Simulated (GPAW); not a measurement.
An input for GPAW 26.7.0 (GaN (F-43m)):

```python
import json
import numpy as np
from gpaw.mpi import world
from gpaw.response.g0w0 import G0W0

gw = G0W0('full.gpw',
    filename='gw',
    kpts=[0],
    bands=(2, 6),
    ecut=105,
    nbands=55,
    integrate_gamma='WS',
    ppa=True,
    xc='rALDA',
    fxc_mode='GWG')
gw.calculate()
res = {mode: {k: v for k, v in r.items() if k != 'sigma_eskwn'}
       for mode, r in gw.all_results.items()}

if world.rank == 0:
    with open('result.json', 'w') as f:
        json.dump(res, f, default=lambda x: x.tolist())
```

```sh
mpirun -n 4 gpaw python run.py
```

The stored states that it reads are on a 6×6×6 mesh. It takes space group F-43m (No. 216, cubic). The conventional cell has a = 4.507 Å, b = 4.507 Å, c = 4.507 Å, α = 90.00°, β = 90.00°, γ = 90.00°. Nearest to Ga lie 4 N at 1.95 Å. Nearest to N lie 4 Ga at 1.95 Å. Farther neighbours and most contacts between anions are not listed.

**Question.** How long will it take on 4 MPI ranks of Intel Xeon Platinum 8488C (Sapphire Rapids), shared host, and how much memory?

It took 37 s; on shared hardware allow 19 s to 75 s. Peak host memory was 1.4 GiB.

The screening grows as filled bands × empty bands × pairs of k points, times the square of the screening basis for the matrix.

[Paths, hosts, dates, memory and timing lines, banners, echoed tables and standing remarks are left out of the program output.]

[Logs are printed without paths, hosts, clocks, repeated set-up lines and the standing remarks that a program may print on its own settings, such as how far it seeks lower states.]

[Runs of the session that timed out or met a known fault of the program may be left out.]

[Hosts, paths, dates, database ids (printed as entryN), source tags and the programs' standing remarks are cut or masked in the printed files.]
